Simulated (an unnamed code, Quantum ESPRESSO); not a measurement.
**WSe2 (001), 2H: a film clamped to its substrate**

A thin film takes the in-plane lattice of its substrate and is free along the normal. How do the free axis and the stress follow the misfit? The strained cell has c along the film normal; unstrained it is a = 3.2790 Å, b = 3.2790 Å, c = 12.7851 Å, α = 90.00°, β = 90.00°, γ = 120.00°, with 6 atoms.

Calculated with the unnamed code, PBE-D3(BJ), PAW files of the set soft_1, cutoff 600 eV, Fermi–Dirac smearing 0.02 eV, k-mesh 10×10×3, no spin polarisation, no spin-orbit coupling.

Relaxed positions at 0 %:

```
atom       x       y       z
   W  0.3333  0.6667  0.2500
   W  0.6667  0.3333  0.7500
  Se  0.3333  0.6667  0.6183
  Se  0.6667  0.3333  0.1183
  Se  0.3333  0.6667  0.8817
  Se  0.6667  0.3333  0.3817
```

| ε∥ (%) | a (Å) | c (Å) | ε⊥ (%) | σ (GPa, tension positive) |
| --- | --- | --- | --- | --- |
| −3 | 3.1806 | 12.9378 | 1.195 | −7.90 |
| −1 | 3.2462 | 12.8350 | 0.391 | −2.43 |
| 0 | 3.2790 | 12.7851 | 0.000 | 0.00 |
| 1 | 3.3118 | 12.7368 | −0.377 | 2.25 |
| 2 | 3.3446 | 12.6904 | −0.740 | 4.33 |
| 3 | 3.3773 | 12.6454 | −1.092 | 6.27 |

**Question.** A film of this kind shows the reflection with d = c/8 at 2θ = 57.142° (Cu Kα1, λ = 1.5406 Å). What are its in-plane strain and stress?

Least squares with y = y0 + y1 ε + y2 ε² (ε in %) gives ε⊥ = 0.001 + (−0.3815) ε + (0.0056) ε² and σ = 0.00 + (2.358) ε + (−0.091) ε² GPa. The linear terms put the ratio of free to applied strain at −0.381 and the biaxial modulus at 236 GPa.

Bragg's law gives c = 8λ/(2 sin θ) = 12.8854 Å, so ε⊥ = 0.785 %. Solving the quadratic for the root near zero gives ε∥ = −2.00 % and σ = −5.07 GPa. The run was made at −2 % and its stress is −5.05 GPa.

With c as the unique axis, zero normal stress gives ε⊥/ε∥ = −2C13/C33 for relaxed atoms, so 2C13/C33 is about 0.38.

The negative ε² term means that the crystal stiffens in compression and softens in tension.

The same fit over all rows at other levels or in other programs gives the strain ratio = −0.382 with PBE-D3(BJ) (Quantum ESPRESSO, PseudoDojo) and −0.395 with PBE-D3(BJ) (Quantum ESPRESSO, GBRV).

Measured cost of this study's runs, whether or not they are used above (PBE-D3(BJ), WSe2, 6 atoms, k-mesh 10×10×3), on shared hosts:

| program | run | cutoff | hardware | runs | wall time |
| --- | --- | --- | --- | --- | --- |
| unnamed code | cell relaxation | 600 eV | 4 threads of Arm Neoverse V1 | 1 | 22 s |
| unnamed code | cell relaxation and bands | 600 eV | 4 threads of Arm Neoverse V1 | 7 | 17 to 27 s each |

[Logs are printed without paths, hosts, clocks, repeated set-up lines and the standing remarks that a program may print on its own settings, such as how far it seeks lower states.]

[This study's Quantum ESPRESSO runs used version 7.5.]
